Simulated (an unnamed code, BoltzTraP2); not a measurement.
# AcBr3: band edges, effective masses and transport

Wanted: the gap, valleys, effective masses and constant-relaxation-time transport of AcBr3.

Calculated with the unnamed code; DFT PBEsol, scalar-relativistic, plane waves, PAW.

The database entry behind the starting cell is an old determination (1948), so it need not match the best structure at ambient conditions.

**1. The structure**

It takes space group P6_3/m (No. 176, hexagonal). Conventional cell: a = 8.070 Å, b = 8.070 Å, c = 4.690 Å, α = 90.00°, β = 90.00°, γ = 120.00°. Nearest to Ac lie 9 Br at 3.20 to 3.22 Å. Br has 3 Ac at 3.20 to 3.22 Å nearest. Farther neighbours and most contacts between anions are not listed.

As a file:

```cif
data_structure
_symmetry_space_group_name_H-M 'P 1'
_symmetry_Int_Tables_number 1
_cell_length_a 8.0700
_cell_length_b 8.0700
_cell_length_c 4.6900
_cell_angle_alpha 90.000
_cell_angle_beta 90.000
_cell_angle_gamma 120.000
_cell_volume 264.52
loop_
_atom_site_label
_atom_site_type_symbol
_atom_site_fract_x
_atom_site_fract_y
_atom_site_fract_z
_atom_site_occupancy
Ac1 Ac 0.33333 0.66667 0.25000 1
Ac2 Ac 0.66667 0.33333 0.75000 1
Br3 Br 0.37500 0.29200 0.25000 1
Br4 Br 0.08300 0.37500 0.75000 1
Br5 Br 0.70800 0.08300 0.25000 1
Br6 Br 0.62500 0.70800 0.75000 1
Br7 Br 0.91700 0.62500 0.25000 1
Br8 Br 0.29200 0.91700 0.75000 1
```

**2. A first look on a coarse mesh**

A coarse mesh with broad smearing shows cheaply whether there is a gap and how far the cell is from rest. The later settings follow from it.

File input.yaml:

```yaml
crystal:
  lattice:
    - [8.07, 0.0, 0.0]
    - [-4.035, 6.988825, 0.0]
    - [0.0, 0.0, 4.69]
  atoms:
    - { symbol: Ac, position: [0.333333, 0.666667, 0.25] }
    - { symbol: Ac, position: [0.666667, 0.333333, 0.75] }
    - { symbol: Br, position: [0.375, 0.292, 0.25] }
    - { symbol: Br, position: [0.083, 0.375, 0.75] }
    - { symbol: Br, position: [0.708, 0.083, 0.25] }
    - { symbol: Br, position: [0.625, 0.708, 0.75] }
    - { symbol: Br, position: [0.917, 0.625, 0.25] }
    - { symbol: Br, position: [0.292, 0.917, 0.75] }
kpoints:
  mp_grid: { grid: [3, 3, 4] }
hamiltonian:
  xc: pbesol
scf:
  occupations: { method: gaussian, width: 0.05 }
output:
  forces: true
  stress: true
  eigenvalues: true
```

On the command line:

```
dft run input.yaml --threads 4 --pin off --max-ram 9216MiB --backend cpu --events-out ev --progress --plain --runs-dir out
```

Numbers of over 12 decimals in the logs are rounded to 6 here.

The log of the run:

```text
Warning: the atoms were moved onto the symmetric positions of the space group found under crystal.symmetry.tolerance 1.0e-5 (fractional; no operation is sought that the atoms, as they stand in a round, miss by more than twice it, and no atom is moved by as much as it), and the run uses the moved positions. Before a round's move an operation carried an atom to 8.07e-6 Å from where it should land, the largest such dist [...]
Engine: dft, aarch64-unknown-linux-gnu
Pseudopotentials: kind: paw
Pseudopotential: Ac, paw, valence charge 21, recommended cutoff 590 eV (normal), Ac.paw
Pseudopotential: Br, paw, valence charge 7, recommended cutoff 420 eV (normal), Br.paw
Functional definition: PBEsol
  exchange = pbesol_x
  correlation = pbesol_c
Crystal: 8 atoms, lattice volume = 264.515 Å³
Basis set: ecut = 590 eV, 8635 PW (Γ), exchange–correlation on 144×144×90 points (8 copies of the dense FFT grid, shifted against one another)
Bands: 51, of which v1, the nominal top of the filled ones, is band 42 counted from 1 (41 counted from 0)
Symmetry: 12 space group operations
Space group: P63/m (ITA 176), of the structure as read, at distance tolerance 6.4e-5 Å
k-points: 9 of 36
Non-local potential: Ac, projectors of the file, l = 0: 3, l = 1: 3, l = 2: 3, l = 3: 3
Non-local potential: Br, projectors of the file, l = 0: 2, l = 1: 2, l = 2: 2
PAW form: soft (Blöchl's): semilocal exchange-correlation on the pseudo side does not see the compensation charge
PAW frozen core: Ac, regenerated for the run's functional, and the local potential with it (the file was generated under x = pbe(κ = 0.804, μ = 0.219515), c = pbe(β = 0.066725))
PAW frozen core: Br, regenerated for the run's functional, and the local potential with it (the file was generated under x = pbe(κ = 0.804, μ = 0.219515), c = pbe(β = 0.066725))
PAW one-centre angular grid: Ac, 590 points (default); XC on 64 Gauss nodes
PAW one-centre angular grid: Br, 110 points (default); XC on 64 Gauss nodes
Initial density: superposition of atomic densities (chi_scale 0.1, normalization cell, long waves kept (reshape's long-wave potential 0.07 eV rms))
Initial wavefunctions: pseudopotential atomic-orbital guess
Functional: x = pbesol(κ = 0.804, μ = 0.123457), c = pbesol(β = 0.046)
SCF iter   1: F=—  HF=-48160.372138 eV  |F-HF|=—  |Δ(HF+E_count)|=         —  Δρ=6.12e-2  dr2=3.38e1  ethr=3.10e-3  ⟨swp⟩=18.3  Hψ=3241  notcnv=0
preconditioner: auto → Resta (q_TF=auto, 2.254 Å⁻¹)  ε∞=4.6  [insulator: Δε(μ)=1.896 eV  Ē_g=9.266 eV  σ=0.050 eV  W_gap=1.00  n_scr=56 (ndim 8)  ℏωp=17.7 eV  f_vac=0.064  D(μ)=0.00/eV (n_scr^D=0)  ε∞_Penn≈4.6]
SCF iter   2: F=—  HF=-48152.924244 eV  |F-HF|=—  |Δ(HF+E_count)|=    7.45e0  Δρ=1.51e-2  dr2=1.68e0  ethr=3.10e-3  ⟨swp⟩=8.7  Hψ=1529  notcnv=0  defer=39
SCF iter   3: F=—  HF=-48152.431257 eV  |F-HF|=—  |Δ(HF+E_count)|=   4.93e-1  Δρ=7.27e-3  dr2=3.31e-1  ethr=2.00e-3  ⟨swp⟩=6.0  Hψ=892  notcnv=0  defer=31
automatic band count: iteration 3 solves 50 bands in place of 51: the levels show a gap, and the empty bands left out lie too high to hold charge; the band table lists the bands solved (type scf.n_extra_bands for more)
SCF iter   4: F=—  HF=-48152.337845 eV  |F-HF|=—  |Δ(HF+E_count)|=   9.34e-2  Δρ=1.72e-3  dr2=1.16e-2  ethr=3.94e-4  ⟨swp⟩=8.1  Hψ=1042  notcnv=0  defer=17
automatic band count: iteration 4 solves 49 bands in place of 50: the levels show a gap, and the empty bands left out lie too high to hold charge; the band table lists the bands solved (type scf.n_extra_bands for more)
SCF iter   5: F=—  HF=-48152.343446 eV  |F-HF|=—  |Δ(HF+E_count)|=   5.60e-3  Δρ=4.04e-4  dr2=1.38e-3  ethr=1.38e-5  ⟨swp⟩=3.3  Hψ=762  notcnv=0  defer=15
SCF iter   6: F=—  HF=-48152.345104 eV  |F-HF|=—  |Δ(HF+E_count)|=   1.66e-3  Δρ=1.36e-4  dr2=9.76e-5  ethr=1.64e-6  ⟨swp⟩=2.0  Hψ=667  notcnv=0  defer=14
SCF iter   7: F=—  HF=-48152.345203 eV  |F-HF|=—  |Δ(HF+E_count)|=   9.81e-5  Δρ=5.27e-5  dr2=1.83e-5  ethr=1.16e-7  ⟨swp⟩=2.1  Hψ=718  notcnv=0  defer=6
automatic band count: iteration 7 solves 48 bands in place of 49: the levels show a gap, and the empty bands left out lie too high to hold charge; the band table lists the bands solved (type scf.n_extra_bands for more)
SCF iter   8: F=—  HF=-48152.345217 eV  |F-HF|=—  |Δ(HF+E_count)|=   1.39e-5  Δρ=1.56e-5  dr2=2.04e-6  ethr=2.18e-8  ⟨swp⟩=2.4  Hψ=719  notcnv=0  defer=6
SCF iter   9: F=-48152.345218 eV  HF=-48152.345218 eV  |F-HF|=2.95e-8  |Δ(HF+E_count)|=   1.19e-6  Δρ=2.89e-6  dr2=6.12e-8  ethr=1.19e-10  ⟨swp⟩=16.7  Hψ=3273  notcnv=0
SCF 1 converged in 9 iterations: F = -48152.345218 eV  dr2 = 6.12e-8
  greatest PAW one-centre occupation: 0.994 electrons in one spin orbital (limit 2), on the Ac atom at site 1 (counted from 0), in its partial waves of l = 2
SCF converged after 9 iterations
Free energy (F): -48152.345218 eV
Harris-Foulkes:  -48152.345218 eV  (|F-HF|=2.95e-8)
Internal energy: -48152.345218 eV  (E = F + TS)
E sigma→0 (E₀):  -48152.345218 eV
Fermi energy:    6.960834 eV
--- Per-component energies (eV) ---
  E_band       = -1541.011626
  E_kinetic    = 1592.813324
  E_local      = -9868.335991  (includes V_loc(G=0)·N_el)
  E_nonlocal   = 1690.792620
  E_hartree    = 3530.304132
  E_xc         = -2798.106120
  E_vxc        = -1072.427975  (∫ρ·V_xc dr)
  E_paw        = -36175.071345  (= ΣΔE_a)
  E_vpaw       = -944.481212  (= ΣTr[D̂ρ^β])
  E_aug_tail   = 0.001579  (compensation charges beyond the density's cutoff)
  E_ewald      = -6125.772656
  E_core_change = 1.029240  (= ΣΔE_core)
  E_smearing   = -0.000000  (= −TS)
  E_closure    = 0.000000  (closes the sum)
  Σ components = -48152.345218   (vs F -48152.345218, Δ=0.00e0)
--- Forces (eV/Å), atoms counted from 1 ---
  atom   1  Ac    -0.00000000     0.00000000     0.00000000
  atom   2  Ac     0.00000000    -0.00000000     0.00000000
  atom   3  Br     0.24668624     0.21374636     0.00000000
  atom   4  Br    -0.06176666     0.32050974     0.00000000
  atom   5  Br    -0.30845290     0.10676337     0.00000000
  atom   6  Br    -0.24668624    -0.21374636     0.00000000
  atom   7  Br     0.06176666    -0.32050974     0.00000000
  atom   8  Br     0.30845290    -0.10676337     0.00000000
  max |Σ_I F_I| component: 1.11e-16 eV/Å
--- Stress (GPa, compression-positive) ---
       -1.582685      -0.000000       0.000000
        0.000000      -1.582685       0.000000
        0.000000       0.000000      -1.593720
  P = ⅓ Tr σ = -1.5864 GPa (-15.864 kbar)
--- Band table (eV; the first three rows and the last of 9) ---
  k-point 0: bands = [... 38 lower, 4.4439, 5.0105, 5.0105, 5.0298, 8.8918, 9.6522, 9.6522, 9.6945, ... 2 higher]
  k-point 1: bands = [... 38 lower, 4.3105, 4.3518, 4.6865, 4.6865, 9.3596, 9.6438, 9.6438, 10.3055, ... 2 higher]
  k-point 2: bands = [... 38 lower, 4.5743, 4.5743, 4.5743, 4.5743, 10.3405, 10.3405, 10.3405, 10.3405, ... 2 higher]
  k-point 8: bands = [... 38 lower, 4.6697, 4.6697, 4.7076, 4.7076, 10.3840, 10.3840, 10.4261, 10.4261, ... 2 higher]
```

The job ended after 5.5 s (4 threads of Arm Neoverse V2, shared host; peak memory 1.4 GiB).

The column dr2 measures how far the density is from self-consistency, as an energy; F and HF (Harris–Foulkes) agree once it is small.

A gap read on the k-mesh alone can miss the band edges.

This step gave:

* free energy: -48152.3452 eV
* pressure: -1.586 GPa
* energy per atom: -6019.0432 eV
* volume per atom: 33.06 Å³/atom
* VBM k: 0, 0, 0
* CBM k: 0, 0, 0
* gap on the ground-state mesh: 3.862 eV
* direct gap on the ground-state mesh: 3.862 eV

Force by atom:

```csv
atom,x (eV/Å),y (eV/Å),z (eV/Å),size
Ac1,0.000,0.000,0.000,0.000
Ac2,0.000,0.000,0.000,0.000
Br3,0.247,0.214,0.000,0.326
Br4,-0.062,0.321,0.000,0.326
Br5,-0.308,0.107,0.000,0.326
Br6,-0.247,-0.214,0.000,0.326
Br7,0.062,-0.321,0.000,0.326
Br8,0.308,-0.107,0.000,0.326
```

The cell starts stretched (-1.6 GPa), and the mesh shows a gap of 3.86 eV.

[end of part 1 of 3]

[Launcher and loader lines and one remark on files are left out of these logs.]

[Logs are printed without paths, hosts, clocks, repeated set-up lines and the standing remarks that a program may print on its own settings, such as how far it seeks lower states.]

[Hosts, paths, dates, database ids (printed as entryN), source tags and the programs' standing remarks are cut or masked in the printed files.]
